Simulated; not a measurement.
## V_Cl in NaCl (Fm-3m), charge 0

How does the lattice of NaCl (Fm-3m) respond to V_Cl at charge 0, and which states lie at the filling edge? The model is a cell of 54 host atoms with 1 Cl taken out.

Main program and level: unnamed code; plane-wave PAW DFT, PBEsol; relaxation and single points of a defect supercell.

## Step 1: The structure

The cell holds 53 atoms: 27 Na and 26 Cl. Its edges and angles: a = 11.883 Å, b = 11.883 Å, c = 11.883 Å, α = 60.0°, β = 60.0°, γ = 60.0°. It derives from NaCl (space group Fm-3m). Nearest the centre at fractional (0.500, 0.500, 0.500): Na46 at 2.80 Å, Na50 at 2.80 Å, Na34 at 2.80 Å, Na28 at 2.80 Å, Na44 at 2.80 Å, Na32 at 2.80 Å, Cl10 at 3.96 Å, Cl22 at 3.96 Å.

Known beforehand: the electronic dielectric constant, 2.56, and the static one, 6.02, from a response run on this crystal (DFPT, PBEsol) at that run's own cell.

The cell's shortest repeat is 11.9 Å.

The run is spin-polarised, with the moment locked to 1 μB.

## Step 2: Geometry, PBEsol

Each atom starts 0.05 Å or so off its site in a random direction: a symmetric start keeps its symmetry, and would miss off-centre moves and Jahn–Teller distortions. Forces are taken at one point at (¼, ¼, ¼). The electron count is odd, so at least one spin is unpaired; this run locks the moment at 1 μB.

The input, q0_M1.relax/input.yaml:

```yaml
crystal:
  lattice:
    - [0.0, 8.4028819, 8.4028819]
    - [8.4028819, 0.0, 8.4028819]
    - [8.4028819, 8.4028819, 0.0]
  atoms:
    - { symbol: Na, position: [0.0, 0.0, 0.0] }
    - { symbol: Cl, position: [0.16666667, 0.16666667, 0.16666667] }
    - { symbol: Na, position: [0.0, 0.0, 0.33333333] }
    - { symbol: Cl, position: [0.16666667, 0.16666667, 0.5] }
    - { symbol: Na, position: [0.0, 0.0, 0.66666667] }
    - { symbol: Cl, position: [0.16666667, 0.16666667, 0.83333333] }
    - { symbol: Na, position: [0.0, 0.33333333, 0.0] }
    - { symbol: Cl, position: [0.16666667, 0.5, 0.16666667] }
    - { symbol: Na, position: [0.0, 0.33333333, 0.33333333] }
    - { symbol: Cl, position: [0.16666667, 0.5, 0.5] }
    - { symbol: Na, position: [0.0, 0.33333333, 0.66666667] }
    - { symbol: Cl, position: [0.16666667, 0.5, 0.83333333] }
    - { symbol: Na, position: [0.0, 0.66666667, 0.0] }
    - { symbol: Cl, position: [0.16666667, 0.83333333, 0.16666667] }
    - { symbol: Na, position: [0.0, 0.66666667, 0.33333333] }
    - { symbol: Cl, position: [0.16666667, 0.83333333, 0.5] }
    - { symbol: Na, position: [0.0, 0.66666667, 0.66666667] }
    - { symbol: Cl, position: [0.16666667, 0.83333333, 0.83333333] }
    - { symbol: Na, position: [0.33333333, 0.0, 0.0] }
    - { symbol: Cl, position: [0.5, 0.16666667, 0.16666667] }
    - { symbol: Na, position: [0.33333333, 0.0, 0.33333333] }
    - { symbol: Cl, position: [0.5, 0.16666667, 0.5] }
    - { symbol: Na, position: [0.33333333, 0.0, 0.66666667] }
    - { symbol: Cl, position: [0.5, 0.16666667, 0.83333333] }
    - { symbol: Na, position: [0.33333333, 0.33333333, 0.0] }
    - { symbol: Cl, position: [0.5, 0.5, 0.16666667] }
    - { symbol: Na, position: [0.33333333, 0.33333333, 0.33333333] }
    - { symbol: Na, position: [0.33333333, 0.33333333, 0.66666667] }
    - { symbol: Cl, position: [0.5, 0.5, 0.83333333] }
    - { symbol: Na, position: [0.33333333, 0.66666667, 0.0] }
    - { symbol: Cl, position: [0.5, 0.83333333, 0.16666667] }
    - { symbol: Na, position: [0.33333333, 0.66666667, 0.33333333] }
    - { symbol: Cl, position: [0.5, 0.83333333, 0.5] }
    - { symbol: Na, position: [0.33333333, 0.66666667, 0.66666667] }
    - { symbol: Cl, position: [0.5, 0.83333333, 0.83333333] }
    - { symbol: Na, position: [0.66666667, 0.0, 0.0] }
    - { symbol: Cl, position: [0.83333333, 0.16666667, 0.16666667] }
    - { symbol: Na, position: [0.66666667, 0.0, 0.33333333] }
    - { symbol: Cl, position: [0.83333333, 0.16666667, 0.5] }
    - { symbol: Na, position: [0.66666667, 0.0, 0.66666667] }
    - { symbol: Cl, position: [0.83333333, 0.16666667, 0.83333333] }
    - { symbol: Na, position: [0.66666667, 0.33333333, 0.0] }
    - { symbol: Cl, position: [0.83333333, 0.5, 0.16666667] }
    - { symbol: Na, position: [0.66666667, 0.33333333, 0.33333333] }
    - { symbol: Cl, position: [0.83333333, 0.5, 0.5] }
    - { symbol: Na, position: [0.66666667, 0.33333333, 0.66666667] }
    - { symbol: Cl, position: [0.83333333, 0.5, 0.83333333] }
    - { symbol: Na, position: [0.66666667, 0.66666667, 0.0] }
    - { symbol: Cl, position: [0.83333333, 0.83333333, 0.16666667] }
    - { symbol: Na, position: [0.66666667, 0.66666667, 0.33333333] }
    - { symbol: Cl, position: [0.83333333, 0.83333333, 0.5] }
    - { symbol: Na, position: [0.66666667, 0.66666667, 0.66666667] }
    - { symbol: Cl, position: [0.83333333, 0.83333333, 0.83333333] }
  host:
    repeats: [3, 3, 3]
    atoms:
      - { symbol: Na, position: [0.0, 0.0, 0.0] }
      - { symbol: Cl, position: [0.5, 0.5, 0.5] }
basis:
  ecutwfc: 420
  xc_grid: 2
hamiltonian:
  xc: pbesol
  pseudopotentials: { kind: paw, paw: { folder: soft_1 }, xc_functional: pbe }
kpoints:
  mp_grid: { grid: [1, 1, 1], shift: [0.25, 0.25, 0.25] }
magnetization:
  spin_polarized: true
  initial_magnetization: 1
  spin_locking: { lock_magnetization: hard }
scf:
  occupations: { method: fixed }
  max_iter: 60
output:
  forces: true
  charged_corrections:
    epsilon: 2.56
    static_epsilon: 6.02
    defect_position: [0.5, 0.5, 0.5]
relax:
  f_tol: 0.02
  max_steps: 80
  random_displacement: { amplitude: 0.05, seed: 9848 }
checkpoint:
  write: "../q0_M1.relax.run"
  compress: false
  write_wavefunctions: true
  write_every: 100000
```

Run with:

```bash
> dft run input.yaml --threads 4 --pin off --max-ram 7536MiB --backend cpu --events-out ev --progress --plain --runs-dir out
```

Numbers of over 12 decimals in the logs are rounded to 6 here.

The log of the run:

```text
[... repeated set-up lines and file paths are left out, and long positions are rounded to six places ...]
Engine: dft, x86_64-unknown-linux-gnu
Pseudopotentials: kind: paw
Pseudopotential: Na, paw, valence charge 9, recommended cutoff 420 eV (normal), soft_1/Na.paw
Pseudopotential: Cl, paw, valence charge 7, recommended cutoff 420 eV (normal), soft_1/Cl.paw
Functional definition: PBEsol
  exchange = pbesol_x
  correlation = pbesol_c
Crystal: 53 atoms, lattice volume = 1186.628 Å³
Basis set: ecut = 420 eV, 23289 PW (Γ), exchange–correlation on 160×160×160 points (8 copies of the dense FFT grid, shifted against one another)
Bands: 266, of which v1, the nominal top of the filled ones, is band 213 counted from 1 (212 counted from 0)
Symmetry: 1 space group operations
k-points: 1
Non-local potential: Na, projectors of the file, l = 0: 3, l = 1: 2, l = 2: 1
Non-local potential: Cl, projectors of the file, l = 0: 2, l = 1: 2, l = 2: 1
PAW form: soft (Blöchl's): semilocal exchange-correlation on the pseudo side does not see the compensation charge
PAW frozen core: Na, regenerated for the run's functional, and the local potential with it (the file was generated under x = pbe(κ = 0.804, μ = 0.219515), c = pbe(β = 0.066725))
PAW frozen core: Cl, regenerated for the run's functional, and the local potential with it (the file was generated under x = pbe(κ = 0.804, μ = 0.219515), c = pbe(β = 0.066725))
PAW one-centre angular grid: Na, 110 points (default); XC on 64 Gauss nodes
PAW one-centre angular grid: Cl, 110 points (default); XC on 64 Gauss nodes
Initial density: superposition of atomic densities (chi_scale 0.1, normalization cell, long waves kept (reshape's long-wave potential 0.26 eV rms))
Starting moments: Σ|m| = 1 μB on 53 of 53 sites
Initial wavefunctions: pseudopotential atomic-orbital guess
Functional: x = pbesol(κ = 0.804, μ = 0.123457), c = pbesol(β = 0.046)
SCF iter   1: F=—  HF=-67549.053201 eV  |F-HF|=—  |Δ(HF+E_count)|=         —  Δρ=3.78e-2 (↑3.57e-2 ↓3.78e-2)  dr2=5.56e1  dr2_m=4.32e-2  M=1.000 μB ∫|m|=1.014 μB  β_m=0.30  ethr=3.10e-3  ⟨swp⟩=5.0  Hψ=1460  notcnv=0  defer=98
preconditioner: auto → Resta (q_TF=auto, 2.299 Å⁻¹)  ε∞=2.9  [insulator: Δε(μ)=1.926 eV  Ē_g=11.298 eV  n_scr=258 (ndim 8)  ℏωp=15.6 eV  f_vac=0.003  ε∞_Penn≈2.9]
spin=Collinear: Resta preconditioning applied to the charge; magnetization (m = ρ↑ − ρ↓) channel mixes plain (no charge-response kernel on spin).
SCF iter   2: F=—  HF=-67532.020328 eV  |F-HF|=—  |Δ(HF+E_count)|=    1.70e1  Δρ=2.19e-2 (↑2.04e-2 ↓2.19e-2)  dr2=2.11e1  dr2_m=2.30e-2  M=1.000 μB ∫|m|=1.012 μB  β_m=0.51  ethr=3.10e-3  ⟨swp⟩=3.0  Hψ=950  notcnv=0  defer=102
SCF iter   3: F=—  HF=-67522.613245 eV  |F-HF|=—  |Δ(HF+E_count)|=    9.41e0  Δρ=4.31e-3 (↑4.24e-3 ↓4.31e-3)  dr2=1.07e0  dr2_m=1.21e-3  M=1.000 μB ∫|m|=1.014 μB  β_m=0.76  ethr=3.10e-3  ⟨swp⟩=3.5  Hψ=876  notcnv=0  defer=103
SCF iter   4: F=—  HF=-67522.274110 eV  |F-HF|=—  |Δ(HF+E_count)|=   3.39e-1  Δρ=9.89e-4 (↑9.79e-4 ↓9.89e-4)  dr2=6.30e-2  dr2_m=1.96e-5  M=1.000 μB ∫|m|=1.018 μB  β_m=0.71  ethr=2.52e-4  ⟨swp⟩=3.5  Hψ=999  notcnv=0  defer=103
SCF iter   5: F=—  HF=-67522.265832 eV  |F-HF|=—  |Δ(HF+E_count)|=   8.28e-3  Δρ=3.46e-4 (↑3.23e-4 ↓3.46e-4)  dr2=6.50e-3  dr2_m=7.00e-6  M=1.000 μB ∫|m|=1.020 μB  β_m=0.86  ethr=1.48e-5  ⟨swp⟩=4.0  Hψ=867  notcnv=0  defer=103
SCF iter   6: F=—  HF=-67522.272020 eV  |F-HF|=—  |Δ(HF+E_count)|=   6.19e-3  Δρ=7.62e-5 (↑7.15e-5 ↓7.62e-5)  dr2=2.42e-4  dr2_m=4.88e-7  M=1.000 μB ∫|m|=1.019 μB  β_m=0.93  ethr=1.53e-6  ⟨swp⟩=3.0  Hψ=697  notcnv=0  defer=103
SCF iter   7: F=—  HF=-67522.272328 eV  |F-HF|=—  |Δ(HF+E_count)|=   3.07e-4  Δρ=1.15e-5 (↑1.02e-5 ↓1.15e-5)  dr2=3.98e-6  dr2_m=5.21e-8  M=1.000 μB ∫|m|=1.019 μB  β_m=0.96  ethr=5.69e-8  ⟨swp⟩=2.5  Hψ=718  notcnv=0  defer=103
SCF iter   8: F=-67522.272335 eV  HF=-67522.272335 eV  |F-HF|=1.52e-7  |Δ(HF+E_count)|=   7.87e-6  Δρ=2.45e-6 (↑2.29e-6 ↓2.45e-6)  dr2=2.93e-7  dr2_m=1.40e-9  M=1.000 μB ∫|m|=1.019 μB  ethr=9.36e-10  ⟨swp⟩=4.0  Hψ=1342  notcnv=0
SCF 1 converged in 8 iterations: F = -67522.272335 eV  dr2 = 2.93e-7
  greatest PAW one-centre occupation: 0.999 electrons in one spin orbital (limit 2), on the Na atom at site 18 (counted from 0), in its partial waves of l = 0
relax step   1: F+E_penalty+E_count = -67522.27233529 eV  Δ(F+E_penalty+E_count) = +0.000e0 eV  max|allowed force component| = 1.975e-1 eV/Å  Δτ_max = 0.0000 Å  (8 SCF iters, dr2 threshold 1.00e-5 eV, accepted)
[... the SCF cycles and remarks between the steps are left out from here to the last step ...]
relax step   2: F+E_penalty+E_count = -67522.40319568 eV  Δ(F+E_penalty+E_count) = -1.309e-1 eV  max|allowed force component| = 7.303e-2 eV/Å  Δτ_max = 0.0684 Å  (7 SCF iters, dr2 threshold 2.44e-6 eV, accepted)
SCF iter   1: F=—  HF=-67522.465957 eV  |F-HF|=—  |Δ(HF+E_count)|=         —  Δρ=1.57e-3 (↑1.42e-3 ↓1.57e-3)  dr2=7.72e-2  dr2_m=1.00e-4  M=1.000 μB ∫|m|=1.020 μB  β_m=0.30  ethr=1.26e-4  ⟨swp⟩=5.0  Hψ=984  notcnv=0  defer=103
SCF iter   2: F=—  HF=-67522.449074 eV  |F-HF|=—  |Δ(HF+E_count)|=   1.69e-2  Δρ=1.14e-3 (↑1.04e-3 ↓1.14e-3)  dr2=4.18e-2  dr2_m=4.86e-5  M=1.000 μB ∫|m|=1.020 μB  β_m=0.65  ethr=1.82e-5  ⟨swp⟩=2.0  Hψ=572  notcnv=0  defer=103
SCF iter   3: F=—  HF=-67522.430534 eV  |F-HF|=—  |Δ(HF+E_count)|=   1.85e-2  Δρ=1.63e-4 (↑1.61e-4 ↓1.63e-4)  dr2=1.41e-3  dr2_m=7.30e-7  M=1.000 μB ∫|m|=1.019 μB  β_m=0.82  ethr=9.84e-6  ⟨swp⟩=3.0  Hψ=813  notcnv=0  defer=103
SCF iter   4: F=—  HF=-67522.430144 eV  |F-HF|=—  |Δ(HF+E_count)|=   3.90e-4  Δρ=3.64e-5 (↑3.60e-5 ↓3.64e-5)  dr2=9.29e-5  dr2_m=2.61e-8  M=1.000 μB ∫|m|=1.020 μB  β_m=0.81  ethr=3.31e-7  ⟨swp⟩=2.5  Hψ=646  notcnv=0  defer=103
SCF iter   5: F=—  HF=-67522.430992 eV  |F-HF|=—  |Δ(HF+E_count)|=   8.48e-4  Δρ=1.20e-5 (↑1.18e-5 ↓1.20e-5)  dr2=1.09e-5  dr2_m=3.51e-9  M=1.000 μB ∫|m|=1.020 μB  β_m=0.90  ethr=2.19e-8  ⟨swp⟩=2.0  Hψ=591  notcnv=0  defer=101
SCF iter   6: F=—  HF=-67522.430992 eV  |F-HF|=—  |Δ(HF+E_count)|=   6.80e-7  Δρ=2.79e-6 (↑2.79e-6 ↓2.75e-6)  dr2=4.01e-7  dr2_m=4.17e-11  M=1.000 μB ∫|m|=1.020 μB  β_m=0.87  ethr=2.57e-9  ⟨swp⟩=2.5  Hψ=860  notcnv=0  defer=101
SCF iter   7: F=-67522.430992 eV  HF=-67522.430992 eV  |F-HF|=7.38e-9  |Δ(HF+E_count)|=   3.23e-8  Δρ=6.32e-7 (↑6.32e-7 ↓6.26e-7)  dr2=2.31e-8  dr2_m=4.09e-11  M=1.000 μB ∫|m|=1.020 μB  ethr=2.35e-11  ⟨swp⟩=4.0  Hψ=1547  notcnv=0
SCF 3 converged in 7 iterations: F = -67522.430992 eV  dr2 = 2.31e-8
relax step   3: F+E_penalty+E_count = -67522.43099161 eV  Δ(F+E_penalty+E_count) = -2.780e-2 eV  max|allowed force component| = 5.463e-3 eV/Å  Δτ_max = 0.0412 Å  (7 SCF iters, accepted)
NSCF: frozen V_eff on 1 k-points
the search or the solves at the SCF's close may have found levels that the self-consistency loop had missed (the run counts none). By its estimate they hold under 1e-12 electrons; where the run keeps them, the occupations were computed again with them
the band table was solved once a step of the walk had ended and its energy, with any forces and stress, was formed, with the checks that follow a solve (2681 applications of the Hamiltonian). They found nothing against the state; [...]
SCF converged after 7 iterations
Stability checked in part: among states of this total moment the steps that led to this state did not find it unstable. No probe was made; neither looks for a lower state of another moment (fixed_total_moment; see scf.lower_state_search)
Magnetization: 1.0000 μB (213.0000 up, 212.0000 down)
Absolute magnetization: 1.0203 μB (∫|ρ↑−ρ↓|, with the PAW one-centre terms)
Spin contamination: 0.0008 ħ² per cell (⟨S²⟩ above its minimum at these occupations)
Per-site moments (μB) at R_I (Å): [(0.000466113, 1.153055), (0.000291581, 1.154737), (0.00155084, 1.154989), [... 50 left out ...]
Free energy (F): -67522.430992 eV
Harris-Foulkes:  -67522.430992 eV  (|F-HF|=7.38e-9)
Internal energy: -67522.430992 eV  (E = F + TS)
E sigma→0 (E₀):  -67522.430992 eV
Fermi energy:    5.008283 (↑ 5.008283, ↓ 0.956275) eV
--- Per-component energies (eV) ---
  E_band       = -6317.446085
  E_kinetic    = 7049.156065
  E_local      = -45392.199409  (includes V_loc(G=0)·N_el)
  E_nonlocal   = 8349.095212
  E_hartree    = 15354.227599
  E_xc         = -3766.964673
  E_vxc        = -4311.914876  (∫ρ·V_xc dr)
  E_paw        = -24338.050725  (= ΣΔE_a)
  E_vpaw       = -2720.035536  (= ΣTr[D̂ρ^β])
  E_aug_tail   = 0.003346  (compensation charges beyond the density's cutoff)
  E_ewald      = -24781.214376
  E_core_change = 3.515970  (= ΣΔE_core)
  E_smearing   = -0.000000  (= −TS)
  E_closure    = 0.000000  (closes the sum)
  Σ components = -67522.430992   (vs F -67522.430992, Δ=0.00e0)
--- Forces (eV/Å), atoms counted from 1 ---
  atom   1  Na     0.00196005    -0.00058589    -0.00138021
  atom   2  Cl     0.00153134     0.00130096     0.00211026
  [... 9 atoms left out ...]
  atom  12  Cl    -0.00039638     0.00028878     0.00082904
  [... 3 atoms left out ...]
  atom  16  Cl    -0.00168949    -0.00004411    -0.00014935
  [... 11 atoms left out ...]
  atom  28  Na     0.00025774     0.00275513     0.00159624
  atom  29  Cl     0.00024377     0.00246670     0.00155199
  [... 1 atom left out ...]
  atom  31  Cl    -0.00010758     0.00218952    -0.00005709
  atom  32  Na    -0.00021169    -0.00265900     0.00098976
  [... 1 atom left out ...]
  atom  34  Na    -0.00317187    -0.00275656    -0.00068128
  [... 9 atoms left out ...]
  atom  44  Na     0.00266544     0.00098946     0.00008773
  [... 1 atom left out ...]
  atom  46  Na    -0.00081168    -0.00250959    -0.00546450
  [... 3 atoms left out ...]
  atom  50  Na    -0.00168052    -0.00313538    -0.00158916
  [... 3 atoms left out ...]
  max |Σ_I F_I| component: 1.32e-4 eV/Å
--- Band table (eV) ---
  k-point 0 ↑: bands = ["-47.6275", "-47.6263", "-47.6260", "-47.6258", [... 258 left out ...] "10.7750", "10.8375", "10.8830", "10.8841"]
  k-point 0 ↓: bands = ["-47.6192", "-47.6181", "-47.6178", "-47.6176", [... 258 left out ...] "10.7899", "10.8576", "10.8978", "10.8990"]
--- Relaxed structure (3 steps of the walk, 3 accepted, 0 SCFs on fresh bases) ---
  F+E_penalty+E_count = -67522.43099161 eV   max|allowed force component| = 5.463e-3 eV/Å
  atoms:
    - { symbol: Na, position: [0.000183, 0.000383, -0.000618] }
    - { symbol: Cl, position: [0.166571, 0.166984, 0.166093] }
    [... 9 atoms left out ...]
    - { symbol: Cl, position: [0.166927, 0.500487, 0.832476] }
    [... 3 atoms left out ...]
    - { symbol: Cl, position: [0.167097, 0.833385, 0.499465] }
    [... 11 atoms left out ...]
    - { symbol: Na, position: [0.332261, 0.332912, 0.667080] }
    - { symbol: Cl, position: [0.499931, 0.500505, 0.832368] }
    [... 1 atom left out ...]
    - { symbol: Cl, position: [0.500052, 0.833376, 0.166459] }
    - { symbol: Na, position: [0.332734, 0.667683, 0.332169] }
    [... 1 atom left out ...]
    - { symbol: Na, position: [0.332400, 0.668098, 0.667177] }
    [... 9 atoms left out ...]
    - { symbol: Na, position: [0.667608, 0.332785, 0.331801] }
    [... 1 atom left out ...]
    - { symbol: Na, position: [0.667848, 0.332997, 0.666850] }
    [... 3 atoms left out ...]
    - { symbol: Na, position: [0.667683, 0.668100, 0.331993] }
    [... 3 atoms left out ...]
```

Run time: 86 s. Hardware: 4 threads of Intel Xeon Platinum 8259CL at 2.50GHz (Skylake/Cascade Lake), shared host; peak memory 3.4 GiB.

Step by step:

```csv
step,energy less that of the first step (eV),largest force component (eV/Å)
1,0.0000,0.1975
2,-0.1309,0.0730
3,-0.1587,0.0055
```

The atoms that moved most (Å, from the sites as typed, ahead of the random displacement, the mean shift of all atoms taken out):

```csv
atom,dx,dy,dz,length
Na34,0.017,0.001,0.000,0.017
Na50,0.002,0.002,0.017,0.017
Na44,-0.016,-0.001,-0.001,0.017
Na28,0.001,-0.001,-0.016,0.016
Na46,0.000,0.016,0.003,0.016
Na32,0.000,-0.010,0.000,0.010
Cl43,0.005,0.001,-0.003,0.006
Cl24,0.000,-0.004,0.005,0.006
```

The largest force component ends at 0.0055 eV/Å, within the tolerance of 0.02 eV/Å. The energy fell by 0.16 eV, counted from the randomly displaced start.

The atoms nearest to the centre after the run:

```csv
atom,distance (Å)
Na46,2.812
Na28,2.814
Na32,2.816
Na34,2.817
Na44,2.818
Na50,2.822
Cl24,3.949
Cl29,3.952
Cl39,3.954
Cl12,3.955
Cl22,3.955
Cl45,3.958
Cl10,3.958
Cl43,3.959
Cl16,3.959
Cl33,3.961
```

[end of part 1 of 2]

[Logs are printed without paths, hosts, clocks, repeated set-up lines and the standing remarks that a program may print on its own settings, such as how far it seeks lower states.]

[Hosts, paths, dates, database ids (printed as entryN), source tags and the programs' standing remarks are cut or masked in the printed files.]

[A defect's name tells the site on which it was built; relaxed atoms can leave that site.]

[For some hosts the program warned that the k-mesh of the response run may be too coarse for force constants and the static dielectric constant; such warnings are not shown here.]
